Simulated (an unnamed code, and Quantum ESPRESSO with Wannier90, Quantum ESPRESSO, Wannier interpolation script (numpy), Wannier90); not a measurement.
# Do two codes agree on the Hall response of FeCo?

The same cell of FeCo goes through two programs. Which numbers are robust?

Method: PBEsol, plane waves, spinors with spin–orbit coupling; Wannier interpolation, in the unnamed code, and Quantum ESPRESSO with Wannier90.

This is a report of a sequence of runs, with most program output left out.

### Step 1. The starting structure

Symmetry: Cmmm, No. 65, orthorhombic system. The conventional cell has a = 2.833 Å, b = 4.014 Å, c = 3.995 Å, α = 90.00°, β = 90.00°, γ = 90.00°. Nearest to Fe lie 4 Co at 2.45 Å and 4 Fe at 2.46 Å. Nearest to Co lie 4 Fe at 2.45 Å and 4 Co at 2.46 Å. Farther neighbours are not listed.

The cell is taken from the Materials Project. The cell comes from a database of computed structures and need not be a phase that has been made.

### Step 2. SCF on spinors, the unnamed code

Without spin–orbit coupling the anomalous Hall conductivity of a collinear magnet vanishes, so the run uses two-component states. It also sets the energy scale for the windows of the Wannier step. With the coupling on, the direction of the moments lowers the symmetry and decides which components may be finite. A path through the zone is solved too, as a test for the model.

Starting order: parallel moments, majority spin along (0.00, 0.00, 1.00).

Input file input.yaml:

```yaml
crystal:
  lattice:
    - [1.41672541, -2.00724855, 0.0]
    - [1.41672541, 2.00724855, 0.0]
    - [0.0, 0.0, 3.99452023]
  atoms:
    - { symbol: Fe, position: [0.5, 0.5, 0.5], spin: 2.8, spin_axis: [0.0, 0.0, 1.0] }
    - { symbol: Co, position: [0.0, 0.0, 0.0], spin: 2.0, spin_axis: [0.0, 0.0, 1.0] }
kpoints:
  mp_grid: { grid: [9, 9, 5] }
  band_path:
    path:
      - [0.0, 0.0, 0.0]
      - [-0.5, 0.5, 0.0]
      - [-0.3745400597, 0.6254599403, 0.0]
      - [0.3745400597, 0.3745400597, 0.0]
      - [0.0, 0.0, 0.0]
      - [0.0, 0.0, 0.5]
    npoints: 15
scf:
  occupations: { method: fermi_dirac, width: 0.05 }
  n_extra_bands: 21
  max_iter: 120
hamiltonian:
  xc: pbesol
  pseudopotentials: { kind: nc_fr }
magnetization:
  noncollinear: true
  spin_orbit: true
basis:
  ecutwfc: 1040.0
output:
  write_bands: true
  eigenvalues: true
checkpoint:
  write: ck
```

Run with:

```sh
dft run input.yaml --threads 2 --pin off --max-ram 6144MiB --backend cpu --events-out ev --progress --plain --runs-dir out
```

Run time: 90 s. Hardware: 2 threads of Arm Neoverse V1, shared host; peak memory 0.69 GiB.

This step gave:

* Fermi energy: 18.59 eV
* magnetization: 4.312 μB

The run ends ferromagnetic, in the typed pattern.

The cutoff lies under the one recommended for these potentials, to save time; total energies need not be converged at it.

### Step 3. Overlaps and projections

The dense sums are done on a tight-binding model made from this coarse mesh. The frozen window covers the Fermi energy, where the model has to be best; the outer window reaches high to give the trial orbitals states to project on.

Trial orbitals: Fe 4s, Fe 4p, Fe 3d, Co 4s, Co 4p and Co 3d (36 spinor functions). The windows are counted from the Fermi energy of the run before: outer to 48.0 eV above it, frozen to 3.0 eV.

input.yaml, the sections that differ from step 2:

```yaml
kpoints:
  mp_grid: { grid: [9, 9, 5] }
checkpoint:
  read: ck
  post_process_only: true
output:
  wannier:
    kmesh: [6, 6, 4]
    projections:
      - { species: Fe, l: s, shell: 4 }
      - { species: Fe, l: p, shell: 4 }
      - { species: Fe, l: d, shell: 3 }
      - { species: Co, l: s, shell: 4 }
      - { species: Co, l: p, shell: 4 }
      - { species: Co, l: d, shell: 3 }
    seedname: w
    disentanglement:
      window: [9.36, 66.59]
      frozen_window: [9.36, 21.59]
      conv_tol: 1.0e-07
      mix: 1.0
    minimise: true
    conv_tol: 1.0e-05
    max_iter: 1500
    write_tb: true
    ahc: { kmesh: [18, 18, 12], sigma_tolerance_s_per_cm: 10.0 }
# crystal, scf, hamiltonian, magnetization, basis: as in step 2
```

Elapsed: 6.7 min, on 2 threads; peak memory 1.7 GiB.

Read from the output:

```yaml
gauge_invariant_spread: 20.13 Å²
total_spread: 24.98 Å²
line_searches_of_the_spread: 46
subspace_iterations: 46
mean_miss_of_frozen_states_between_mesh_points: 0.004449 eV
```

The run warns that some states missed the solver's threshold; the test on the path below shows whether that reached the model.

### Step 4. Berry-phase sums

Now the model is summed over the zone. Several meshes show the convergence; the finer ones use the symmetry of the state to skip equivalent points.

A script picks the subspace from the projections, lowers the spread by a short descent, and takes spin and orbital operators from the orthonormalised projections. Pairs of states closer than 0.02 eV are damped in the spin and orbital sums (the key broadening serves the optics alone). Meshes are rounded to multiples of the Wannier mesh, and the results are averaged over the point group, which imposes its zeros and equalities. The tops of the windows are set anew from the energies on the Wannier mesh. Vectors are given as (σ_yz, σ_zx, σ_xy). The axis is that of the majority spin, which the programs print as a positive magnetization (up less down electrons); the magnetic moment of electrons points against their spin, so papers that count along it give the other sign.

Input file berry.in:

```
seed = w
model = projections
fermi_energy = 18.59346
temperature = 300
threads = 2
electrons = 17
moments = -0.000 0.000 2.538  0.000 -0.000 1.758
meshes = 18 18 12  36 36 24  54 54 36
reduce_mesh = true
outer_window = 9.36 64.73
frozen_window = 9.36 21.59
subspace_iterations = 15
spread_steps = 150
start = atomic
broadening = 0.1
plane = -0.5 -0.5 -0.0  1 0 0  0 1 0
plane_points = 61
node_window = 0.2
node_mesh = 14
tight_binding_limit = true
bands_file = bands.tsv
path = 0 0 0  -0.5 0.5 0  -0.37454006 0.62545994 0  0.37454006 0.37454006 0  0 0 0  0 0 0.5
check_window = 1.5
```

Run with:

```sh
python berry.py berry.in
```

The job ended after 92 s (2 threads; peak memory 0.72 GiB).

Counting electrons on the dense mesh moves the Fermi energy by -33 meV from the typed one; the mesh and smearing of the self-consistent run and the miss of the model all enter. All sums of the script use the moved value.

The model follows the run's bands within 1.5 eV of the Fermi energy to 9.0 meV r.m.s. and 63 meV at worst, inside the 50 and 400 meV that were set as limits.

On the meshes from coarse to fine the Hall conductivity along the spin axis at 300 K reads -656, -869 and -811 S/cm. The last step changes it by about 7 %.

On the meshes from coarse to fine the spin Hall component z:xy at 300 K reads -19, -186 and -137 (hbar/e) S/cm. The last step changes it by about 35 %, so the sum is not converged.

T = 300 K, mesh [54, 54, 36]. The anomalous Hall conductivity, xy by shift of the Fermi energy, zero at the neutral filling:

shift of the Fermi energy (eV), anomalous Hall conductivity, xy (S/cm) and a bar from the least value:
```
    -1.50       -511 ############
    -1.35       -502 ############
    -1.20       -678 #########
    -1.05       -758 #######
    -0.95       -692 ########
    -0.80       -795 ######
    -0.65       -985 ###
    -0.50      -1120 
    -0.35       -531 ###########
    -0.20       -461 #############
    -0.05       -720 ########
     0.00       -811 ######
     0.05       -856 #####
     0.20       -902 ####
     0.35       -232 #################
     0.50       -112 ####################
     0.65       -319 ################
     0.80       -204 ##################
     0.95       -122 ###################
     1.05        -38 #####################
     1.20        151 #########################
     1.35        -43 #####################
     1.50        416 ##############################
```

T = 300 K, mesh [54, 54, 36]. The spin Hall conductivity, z:xy by shift of the Fermi energy, zero at the neutral filling:

shift of the Fermi energy (eV), spin Hall conductivity, z:xy ((hbar/e) S/cm) and a bar from the least value:
```
    -1.50        475 ##############################
    -1.40        169 ################
    -1.30        -53 #####
    -1.20       -112 ##
    -1.10         50 ##########
    -1.00        180 ################
    -0.90        349 ########################
    -0.80        248 ###################
    -0.65        204 #################
    -0.55        190 #################
    -0.45         24 #########
    -0.35         13 ########
    -0.25          0 ########
    -0.15        -52 #####
    -0.05       -117 ##
     0.00       -137 #
     0.05       -136 #
     0.15       -161 
     0.25         10 ########
     0.35         80 ###########
     0.45          4 ########
     0.55          9 ########
     0.65         -8 #######
     0.80         -5 #######
     0.90         56 ##########
     1.00         82 ###########
     1.10        108 #############
     1.20        231 ##################
     1.30        144 ##############
     1.40         98 ############
     1.50        300 ######################
```

### Step 5. The state with spin–orbit coupling, Quantum ESPRESSO

The second program starts from the same cell and the same pattern of moments (typed as fractions of the valence charge, somewhat larger).

Starting order: parallel moments, majority spin along (0.00, 0.00, 1.00).

Input file scf.in:

```
&control
  calculation = 'scf', prefix = 'w', outdir = './tmp', pseudo_dir = './pseudo'
/
&system
  ibrav = 0, nat = 2, ntyp = 2
  ecutwfc = 66
  occupations = 'smearing', smearing = 'fd', degauss = 0.003675
  nbnd = 55
  noncolin = .true., lspinorb = .true.
  starting_magnetization(1) = 0.262, angle1(1) = 0.0000, angle2(1) = 0.0000
  starting_magnetization(2) = 0.176, angle1(2) = 0.0000, angle2(2) = 0.0000
/
&electrons
  conv_thr = 1e-09, mixing_beta = 0.4, mixing_mode = 'TF', electron_maxstep = 100
/
CELL_PARAMETERS angstrom
 1.41672541 -2.00724855 0.00000000
 1.41672541 2.00724855 0.00000000
 0.00000000 0.00000000 3.99452023
ATOMIC_SPECIES
 Fe 1.0 Fe.upf
 Co 1.0 Co.upf
ATOMIC_POSITIONS crystal
 Fe 0.50000000 0.50000000 0.50000000
 Co 0.00000000 0.00000000 0.00000000
K_POINTS automatic
 9 9 5 0 0 0
```

Run with:

```sh
OMP_NUM_THREADS=1 mpirun -n 2 pw.x -nk 2 -in scf.in > scf.out
```

Numbers from this step:

| Item | Value |
| --- | --- |
| Fermi energy | 18.58 eV |
| magnetization | 0, 0, 4.31 μB |
| absolute magnetization | 4.58 μB |

The run ends ferromagnetic, in the typed pattern.

### Step 6. States on the Wannier mesh

This interface needs every point of a uniform mesh, without symmetry, and many empty states for the outer window.

Input file nscf.in:

```
&control
  calculation = 'nscf', prefix = 'w', outdir = './tmp', pseudo_dir = './pseudo', verbosity = 'low'
/
&system
  ibrav = 0, nat = 2, ntyp = 2
  ecutwfc = 66
  occupations = 'smearing', smearing = 'fd', degauss = 0.003675
  nbnd = 90
  noncolin = .true., lspinorb = .true.
  starting_magnetization(1) = 0.262, angle1(1) = 0.0000, angle2(1) = 0.0000
  starting_magnetization(2) = 0.176, angle1(2) = 0.0000, angle2(2) = 0.0000
  nosym = .true., noinv = .true.
/
&electrons
  conv_thr = 1e-09, mixing_beta = 0.4, mixing_mode = 'TF', electron_maxstep = 100, diago_full_acc = .true.
/
CELL_PARAMETERS angstrom
 1.41672541 -2.00724855 0.00000000
 1.41672541 2.00724855 0.00000000
 0.00000000 0.00000000 3.99452023
ATOMIC_SPECIES
 Fe 1.0 Fe.upf
 Co 1.0 Co.upf
ATOMIC_POSITIONS crystal
 Fe 0.50000000 0.50000000 0.50000000
 Co 0.00000000 0.00000000 0.00000000
K_POINTS crystal
144
 0.0000000000 0.0000000000 0.0000000000 0.00694444
 0.0000000000 0.0000000000 0.2500000000 0.00694444
 0.0000000000 0.0000000000 0.5000000000 0.00694444
 ... (the rest of the uniform mesh)
```

Run with:

```sh
OMP_NUM_THREADS=1 mpirun -n 2 pw.x -nk 2 -in nscf.in > nscf.out
```

### Step 7. The interface to Wannier90

Overlaps between neighbouring points give spreads and the position operator; the spin matrices serve the spin current.

Input file pw2wan.in:

```
&inputpp
  outdir = './tmp', prefix = 'w', seedname = 'w'
  write_mmn = .true., write_amn = .true., write_spn = .true., spn_formatted = .true.
/
```

Run with:

```sh
OMP_NUM_THREADS=1 mpirun -n 2 pw2wannier90.x -in pw2wan.in > pw2wannier90.out
```

### Step 8. Wannier90

The subspace is chosen for smoothness across the zone with the frozen states kept; with no localisation steps the functions are the projections of the trial orbitals on that subspace.

Input file w.win:

```
num_wann = 36
num_bands = 74
exclude_bands = 1-16
dis_win_max = 69.14
dis_froz_max = 21.58
dis_num_iter = 100
dis_conv_tol = 1e-7
dis_mix_ratio = 0.8
num_iter = 0
conv_tol = 1e-6
conv_window = 4
num_print_cycles = 50
guiding_centres = true
spinors = true
spn_formatted = true
write_u_matrices = true
begin projections
f=0.500000,0.500000,0.500000:s;p;d
f=0.000000,0.000000,0.000000:s;p;d
end projections
begin unit_cell_cart
ang
 1.41672541 -2.00724855 0.00000000
 1.41672541 2.00724855 0.00000000
 0.00000000 0.00000000 3.99452023
end unit_cell_cart
begin atoms_frac
Fe 0.50000000 0.50000000 0.50000000
Co 0.00000000 0.00000000 0.00000000
end atoms_frac
mp_grid = 6 6 4
begin kpoints
 0.0000000000 0.0000000000 0.0000000000
 0.0000000000 0.0000000000 0.2500000000
 0.0000000000 0.0000000000 0.5000000000
 ... (the rest of the uniform mesh)
end kpoints
```

Run with:

```sh
OMP_NUM_THREADS=1 mpirun -n 2 wannier90.x w > wannier90.out
```

Read from the output:

```
gauge-invariant spread : 19.56 Å²
diagonal spread        : 1.52e-5 Å²
off-diagonal spread    : 16.33 Å²
total spread           : 35.89 Å²
```

Interpolated by postw90 (geninterp) along a path through the zone, the model misses the run's bands near the Fermi energy by 13 meV r.m.s. (105 meV at most).

### Step 9. Sums over the zone

The same sums are made on Wannier90's model.

A script takes Wannier90's subspace and gauge as they are, with no iterations of its own, and reads the exact spin matrices. Pairs of states closer than 0.02 eV are damped in the spin and orbital sums (the key broadening serves the optics alone). Meshes are rounded to multiples of the Wannier mesh, and the results are averaged over the point group, which imposes its zeros and equalities. Vectors are given as (σ_yz, σ_zx, σ_xy). The axis is that of the majority spin, which the programs print as a positive magnetization (up less down electrons); the magnetic moment of electrons points against their spin, so papers that count along it give the other sign.

Input file berry.in:

```
seed = w
model = wannier90
reduce_mesh = true
fermi_energy = 18.58383
temperature = 300
threads = 2
electrons = 17
moments = 0.000 -0.000 2.621  -0.000 0.000 1.795
meshes = 18 18 12  36 36 24  54 54 36
outer_window = 9.31 69.14
frozen_window = 9.31 21.58
broadening = 0.05
plane = -0.0 -0.5 -0.5  0 1 0  0 0 1
plane_points = 61
node_window = 0.2
node_mesh = 14
```

Run with:

```sh
python berry.py berry.in
```

The job ended after 69 s (2 threads; peak memory 0.55 GiB; 1.9 min of CPU time).

Counting electrons on the dense mesh moves the Fermi energy by -32 meV from the typed one; the mesh and smearing of the self-consistent run and the miss of the model all enter. All sums of the script use the moved value.

The model follows the run's bands within 1.5 eV of the Fermi energy to 13 meV r.m.s. and 105 meV at worst, inside the 50 and 400 meV that were set as limits.

On the meshes from coarse to fine the Hall conductivity along the spin axis at 300 K reads -577, -850 and -835 S/cm. The last step changes it by about 2 %.

On the meshes from coarse to fine the spin Hall component z:xy at 300 K reads -35, -201 and -144 (hbar/e) S/cm. The last step changes it by about 40 %, so the sum is not converged.

### Step 10. Side by side

Potentials: norm-conserving in the unnamed code, norm-conserving in Quantum ESPRESSO (the same PseudoDojo files). Cutoffs 1040 and 898 eV, self-consistent meshes 9×9×5 and 9×9×5, smearing 0.05 and 0.05 eV.

| quantity | unnamed code | Quantum ESPRESSO |
| --- | --- | --- |
| Hall conductivity along the spin axis (S/cm) | -811 | -835 |
| spin Hall conductivity ((hbar/e) S/cm) | -137 | -144 |
| miss along the path near the Fermi energy, r.m.s. (eV) | 0.008971 | 0.013 |

The runs together. Table of anomalous Hall conductivity by shift of the Fermi energy, zero at the neutral filling:

| shift of the Fermi energy (eV) | unnamed code (S/cm) | Quantum ESPRESSO (S/cm) |
| --- | --- | --- |
| -1.50 | -511 | -408 |
| -1.40 | -394 | -327 |
| -1.35 | -502 | -477 |
| -1.25 | -640 | -633 |
| -1.20 | -678 | -708 |
| -1.10 | -822 | -955 |
| -1.00 | -641 | -619 |
| -0.95 | -692 | -532 |
| -0.85 | -659 | -572 |
| -0.75 | -893 | -894 |
| -0.70 | -1031 | -1023 |
| -0.60 | -843 | -833 |
| -0.55 | -1045 | -1233 |
| -0.45 | -830 | -866 |
| -0.35 | -531 | -683 |
| -0.30 | -416 | -591 |
| -0.20 | -461 | -478 |
| -0.10 | -574 | -577 |
| -0.05 | -720 | -738 |
| 0.00 | -811 | -835 |
| 0.05 | -856 | -896 |
| 0.10 | -1062 | -1078 |
| 0.20 | -902 | -862 |
| 0.30 | -488 | -484 |
| 0.35 | -232 | -300 |
| 0.45 | -91.1 | -76.4 |
| 0.55 | -182 | -247 |
| 0.60 | -270 | -308 |
| 0.70 | -394 | -403 |
| 0.75 | -369 | -412 |
| 0.85 | -164 | -202 |
| 0.95 | -122 | -117 |
| 1.00 | -38.6 | -52.3 |
| 1.10 | -13.3 | -61.7 |
| 1.20 | 151 | 113 |
| 1.25 | 77.7 | 50.8 |
| 1.35 | -42.6 | -107 |
| 1.40 | -48.6 | -138 |
| 1.50 | 416 | 383 |

### Step 11. A check by hand

The volume an atom is 11.36 Å³, and its cube root, d = 2.25 Å, serves as a length scale. One conductance quantum over that length gives (e²/h)/d = 3.874×10⁻⁵ S / 2.25×10⁻⁸ cm = 1722 S/cm. The computed -835 S/cm is -0.48 of that. For a sample with a resistivity of 50 μΩ cm (σ = 2×10⁴ S/cm, a value assumed for the example) the Hall angle would be -835/20000 = -4.2 %.

### Step 12. Outcome

```json
{
  "Hall conductivity along the spin axis, the unnamed code": "-811 S/cm",
  "Hall conductivity along the spin axis, Quantum ESPRESSO": "-835 S/cm",
  "spin Hall conductivity, the unnamed code": "-137 (hbar/e) S/cm",
  "spin Hall conductivity, Quantum ESPRESSO": "-144 (hbar/e) S/cm"
}
```

**Reading.** The Hall conductivities, -811 and -835, differ by 2.9 % of the larger, which lies inside the last mesh step of the sums (58), so no difference between the programs is shown. The spin Hall conductivities, -137 and -144, differ by 4.9 % of the larger, which lies inside the last mesh step of the sums (57), so no difference between the programs is shown. In doubt for the unnamed code: the spin Hall value (not converged in the mesh; on the coarsest mesh the averaging over the point group removed a part that isn't small against it). A shift of the Fermi energy by ±0.1 eV moves the largest component of the unnamed-code model between -1062 and -574 S/cm, so doping, disorder or another functional can change it much. Leaving out the off-diagonal position elements (the tight-binding limit) moves the Hall vector by 0.32 %. In doubt for Quantum ESPRESSO: the spin Hall value (not converged in the mesh; on the coarsest mesh the averaging over the point group removed a part that isn't small against it). Over the scan the two curves (xy) lie furthest apart at a shift of -0.90 eV (-757 against -545), which is 17 % of the larger curve's peak. Both models are summed by one script on like meshes, so this tests the states and the Wannier functions, not the sum. The spin operators differ too: projected for the unnamed code, exact for Quantum ESPRESSO. postw90, at 0 K, on coarse meshes and at the typed Fermi energy (+32 meV from the one used above), gives a Hall vector of (0, 0, -666) S/cm on 14×14×8; sums at 0 K on such meshes scatter, so these are rough checks. The self-consistent runs give net moments of 4.31 and 4.31 μB a cell. In the results only the spin Hall component with the spin along the moments is given; where spin–orbit splittings are small, it also hangs on the damping of close pairs (0.02 eV here). Only the intrinsic part is computed; wherever there are carriers, scattering adds side-jump and skew parts of either sign. The typed magnetic state was kept; it was not shown to be the lowest, and a real sample may order otherwise. The cell comes from a database of computed structures and need not be a phase that has been made.

[Logs and program files are shortened in this print: banners, set-up blocks, solver, clock and traceback lines can be left out without a mark of their own.]

[Logs are printed without paths, hosts, clocks, repeated set-up lines and the standing remarks that a program may print on its own settings, such as how far it seeks lower states.]

[Hosts, paths, dates, database ids (printed as entryN), source tags and the programs' standing remarks are cut or masked in the printed files.]

[Where a cell is said to come from a database of computed structures, the database is the Materials Project.]

[Lattice constants of own cells that a recipe calls measured were typed without a cited source.]

[This study's Quantum ESPRESSO runs used version 7.5.]
